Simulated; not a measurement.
**Magnetic state of CoO from several starts**

Aim: find out whether CoO carries moments, and which collinear order costs least.

Program: an electronic-structure code. Level of theory: LDA with U = 3.5 eV on Co d; plane-wave spin-polarised DFT, collinear, default PAW files, self-consistent single point. Results are calculated unless marked as measured.

Most raw output is cut from this account.

### 1. The structure

Symmetry: Fm-3m, No. 225, cubic system. Conventional cell: a = 4.263 Å, b = 4.263 Å, c = 4.263 Å, α = 90.00°, β = 90.00°, γ = 90.00°. Co has 6 O at 2.13 Å nearest. Nearest to O lie 6 Co at 2.13 Å. Farther neighbours and most contacts between anions are not listed.

### 2. Start 1: ferro +

The first start has every moment pointing the same way.

input.yaml reads:

```yaml
crystal:
  lattice:
    - [0.0, 2.1315, 2.1315]
    - [2.1315, 0.0, 2.1315]
    - [2.1315, 2.1315, 0.0]
  atoms:
    - { symbol: Co, position: [0.0, 0.0, 0.0], spin: 3.0 }
    - { symbol: O, position: [0.5, 0.5, 0.5] }
magnetization:
  spin_polarized: true
kpoints:
  mp_grid: { grid: [10, 10, 10] }
hamiltonian:
  xc: lda
  hubbard: { sites: [{ species: Co, l: d, u_eff: 3.5 }] }
scf:
  occupations: { method: fermi_dirac, width: 0.1 }
checkpoint:
  write: ground.run
  compress: false
  write_wavefunctions: false
  write_every: 100000
```

Command:

```console
$ dft run input.yaml --threads 2 --pin off --max-ram 5120MiB --backend cpu --events-out ev --progress --plain --runs-dir out
```

Run time: 24 s. Hardware: 2 threads of Arm Neoverse V2, shared host; peak memory 0.76 GiB.

Site moment by atom:

| atom | site moment (μB) |
| --- | --- |
| Co1 | 2.57 |
| O2 | 0.26 |

The run ends ferromagnetic, with moments up to 2.57 μB.

### 3. Order 2, typed as antiferro q=(0,0,1/2) +−

Wavevectors q are in fractions of the reciprocal vectors of the first cell as typed.

Now an order with opposed moments, at the same cutoff and smearing.

To compare like with like, the orbital state of the lowest run so far is carried over.

This order needs a doubled cell of 4 atoms.

input.yaml reads:

```yaml
crystal:
  lattice:
    - [0.0, 2.1315, 2.1315]
    - [2.1315, 0.0, 2.1315]
    - [4.263, 4.263, 0.0]
  atoms:
    - { symbol: Co, position: [0.0, 0.0, 0.0], spin: 3.0 }
    - { symbol: Co, position: [0.0, 0.0, 0.5], spin: -3.0 }
    - { symbol: O, position: [0.5, 0.5, 0.25] }
    - { symbol: O, position: [0.5, 0.5, 0.75] }
magnetization:
  spin_polarized: true
kpoints:
  mp_grid: { grid: [10, 10, 5] }
hamiltonian:
  xc: lda
  hubbard:
    occupation_matrices:
      a0_more:
        matrix:
          - [0.9963, 0.0, 0.0, 0.0, 0.0]
          - [0.0, 0.998, 0.0, 0.0, 0.0]
          - [0.0, 0.0, 0.998, 0.0, 0.0]
          - [0.0, 0.0, 0.0, 0.9963, 0.0]
          - [0.0, 0.0, 0.0, 0.0, 0.998]
      a0_less:
        matrix:
          - [0.1722, -0.0592, -0.0592, 0.0, -0.1185]
          - [-0.0592, 0.66, -0.2994, -0.1026, 0.2994]
          - [-0.0592, -0.2994, 0.66, 0.1026, 0.2994]
          - [0.0, -0.1026, 0.1026, 0.1722, 0.0]
          - [-0.1185, 0.2994, 0.2994, 0.0, 0.66]
    sites:
      - { site: 0, l: d, u_eff: 3.5, starting_ns: [{ spin: up, occupation_matrix: a0_more }, { spin: down, occupation_matrix: a0_less }] }
      - { site: 1, l: d, u_eff: 3.5, starting_ns: [{ spin: up, occupation_matrix: a0_less }, { spin: down, occupation_matrix: a0_more }] }
scf:
  occupations: { method: fermi_dirac, width: 0.1 }
  lower_state_search: "off"
checkpoint:
  write: ground.run
  compress: false
  write_wavefunctions: false
  write_every: 100000
```

Wall time 16 s (2 threads); peak memory 0.55 GiB.

Site moment by atom:

| atom | site moment (μB) |
| --- | --- |
| Co1 | 2.49 |
| Co2 | -2.49 |
| O3 | 0.00 |
| O4 | 0.00 |

The run ends antiferromagnetic, with moments up to 2.49 μB, 51.5 meV an atom below the first run in free energy.

### 4. Order 3, typed as antiferro q=(0,1/2,1/2) +−

A self-consistent run from these starting moments shows which magnetic state they lead to.

The shells start from the occupation matrices of the lowest run so far, in the hope that the orders share one orbital state.

The cell is doubled to 4 atoms to hold this order.

This run holds the same structure in another cell (b 3.014 → 6.029 Å, c 6.029 → 5.221 Å, α 60.0 → 30.0°, β 60.0 → 54.7°).

input.yaml reads:

```yaml
crystal:
  lattice:
    - [0.0, 2.1315, 2.1315]
    - [4.263, 0.0, 4.263]
    - [4.263, 2.1315, 2.1315]
  atoms:
    - { symbol: Co, position: [0.0, 0.0, 0.0], spin: 3.0 }
    - { symbol: Co, position: [0.0, 0.5, 0.0], spin: -3.0 }
    - { symbol: O, position: [0.5, 0.0, 0.5] }
    - { symbol: O, position: [0.5, 0.5, 0.5] }
magnetization:
  spin_polarized: true
kpoints:
  mp_grid: { grid: [10, 5, 10] }
hamiltonian:
  xc: lda
  hubbard:
    occupation_matrices:
      a0_more:
        matrix:
          - [0.9901, 0.0, 0.0, 0.0, -0.0004]
          - [0.0, 0.997, 0.0005, 0.0002, -0.0005]
          - [0.0, 0.0005, 0.997, -0.0002, -0.0005]
          - [0.0, 0.0002, -0.0002, 0.9902, 0.0]
          - [-0.0004, -0.0005, -0.0005, 0.0, 0.9968]
      a0_less:
        matrix:
          - [0.1898, -0.0558, -0.0558, 0.0, -0.1054]
          - [-0.0558, 0.6783, -0.2883, -0.0959, 0.3105]
          - [-0.0558, -0.2883, 0.6783, 0.0959, 0.3105]
          - [0.0, -0.0959, 0.0959, 0.1937, 0.0]
          - [-0.1054, 0.3105, 0.3105, 0.0, 0.6327]
    sites:
      - { site: 0, l: d, u_eff: 3.5, starting_ns: [{ spin: up, occupation_matrix: a0_more }, { spin: down, occupation_matrix: a0_less }] }
      - { site: 1, l: d, u_eff: 3.5, starting_ns: [{ spin: up, occupation_matrix: a0_less }, { spin: down, occupation_matrix: a0_more }] }
scf:
  occupations: { method: fermi_dirac, width: 0.1 }
  lower_state_search: "off"
checkpoint:
  write: ground.run
  compress: false
  write_wavefunctions: false
  write_every: 100000
```

Run time: 15 s. Hardware: 2 threads; peak memory 0.68 GiB; 30 s of CPU time.

Site moment by atom:

| atom | site moment (μB) |
| --- | --- |
| Co1 | 2.57 |
| Co2 | -2.57 |
| O3 | -0.09 |
| O4 | 0.09 |

The run ends antiferromagnetic, with moments up to 2.57 μB, 12.4 meV an atom above the first run in free energy.

### 5. Start 4: ferro +

The density is converged from the given moments; the state reached depends on that start.

An open shell under U can end in several orbital states, so this order is run again from the occupation matrices of the lowest run so far.

Changes to input.yaml since step 4:

```diff
@@ -3,8 +3,6 @@
     - [0.0, 2.1315, 2.1315]
-    - [4.263, 0.0, 4.263]
-    - [4.263, 2.1315, 2.1315]
+    - [2.1315, 0.0, 2.1315]
+    - [2.1315, 2.1315, 0.0]
   atoms:
     - { symbol: Co, position: [0.0, 0.0, 0.0], spin: 3.0 }
-    - { symbol: Co, position: [0.0, 0.5, 0.0], spin: -3.0 }
-    - { symbol: O, position: [0.5, 0.0, 0.5] }
     - { symbol: O, position: [0.5, 0.5, 0.5] }
@@ -13,3 +11,3 @@
 kpoints:
-  mp_grid: { grid: [10, 5, 10] }
+  mp_grid: { grid: [10, 10, 10] }
 hamiltonian:
@@ -34,3 +32,2 @@
       - { site: 0, l: d, u_eff: 3.5, starting_ns: [{ spin: up, occupation_matrix: a0_more }, { spin: down, occupation_matrix: a0_less }] }
-      - { site: 1, l: d, u_eff: 3.5, starting_ns: [{ spin: up, occupation_matrix: a0_less }, { spin: down, occupation_matrix: a0_more }] }
 scf:
```

Elapsed: 7.9 s, on 2 threads; peak memory 0.42 GiB.

The run ends ferromagnetic, with moments up to 2.57 μB.

It ends on the same state as the earlier run of this order.

### 6. The states side by side

Lowest of the starts tried; no proof of the ground state. Ranking, by row:

| typed order | final state | order kept | energy over the lowest (meV an atom) | energy (meV a magnetic atom) | largest moment (μB) | net moment (μB a cell) | atoms |
| --- | --- | --- | --- | --- | --- | --- | --- |
| antiferro q=(0,0,1/2) +- | antiferromagnetic | yes | 0 | 0 | 2.495 | 0 | 4 |
| ferro + | ferromagnetic | yes | 51.47 | 102.9 | 2.574 | 3 | 2 |
| antiferro q=(0,1/2,1/2) +- | antiferromagnetic | yes | 63.87 | 127.7 | 2.567 | 0 | 4 |

### 7. Check by the couplings

Couplings from a run on the lowest state (constrained moments), the nearest shells, then any above a tenth of the largest J:

| pair | distance (Å) | mean J (meV) | range within the shell (meV) |
| --- | --- | --- | --- |
| Co–Co | 3.01 | 1.45 | 1.7 |
| Co–Co | 4.26 | -8.44 | 0.13 |
| Co–Co | 5.22 | 0.0186 | 0.065 |
| Co–Co | 6.03 | -0.117 | 0.018 |
| Co–Co | 6.74 | -0.0419 | 0.058 |
| Co–Co | 7.38 | -0.00295 | 0 |
| Co–Co | 7.98 | -0.00120 | 0.0059 |
| Co–Co | 8.53 | 0.194 | 0 |

With E = −Σ J e·e over ordered pairs, summed pair by pair out to 9.04 Å, the orders cost (meV a magnetic atom):

| typed order | self-consistent | from the couplings |
| --- | --- | --- |
| antiferro q=(0,0,1/2) +- | 0.0 | 0.0 |
| ferro + | 102.9 | 82.3 |
| antiferro q=(0,1/2,1/2) +- | 127.7 | 104.9 |

### 8. Outcome

```yaml
lowest_state_found: antiferromagnetic (typed antiferro q=(0,0,1/2) +−)
largest_site_moment_in_that_state: 2.49 μB
net_moment_a_cell_in_that_state: 0 μB
next_state: ferromagnetic, 103 meV a magnetic atom higher
```

In words: Of the runs that finished, the antiferromagnetic state from the start «antiferro q=(0,0,1/2) +−» lies lowest, with moments up to 2.49 μB, 103 meV a magnetic atom below the next, a ferromagnetic state. The moments on Co change by no more than 4 % between the orders, so they keep their size. A coupling run on the lowest state with moments reads a negative rotation (-22 meV a cell at q = (-0.50, -0.50, 0.00) of its cell, a point of a coarse mesh), so another order, collinear or not, may lie lower; for orders in the ranking the self-consistent energies outweigh this reading. The couplings rank the orders as the self-consistent runs do; the largest miss is 22.8 meV, on an order at 128 meV.

Caveats: Only 3 distinct end states were reached, which is no proof of the ground state: further patterns and wavevectors are not in the ranking. The cell is a database entry; whether it is the phase that this substance takes at low temperature was not checked, so the results belong to this structure alone. The program's own search for lower states was off in the run that this rests on.

[Logs and program files are shortened in this print: banners, set-up blocks, solver, clock and traceback lines can be left out without a mark of their own.]

[Logs are printed without paths, hosts, clocks, repeated set-up lines and the standing remarks that a program may print on its own settings, such as how far it seeks lower states.]

[Hosts, paths, dates, database ids (printed as entryN), source tags and the programs' standing remarks are cut or masked in the printed files.]

[Where a cell is said to come from a database of computed structures, the database is the Materials Project.]
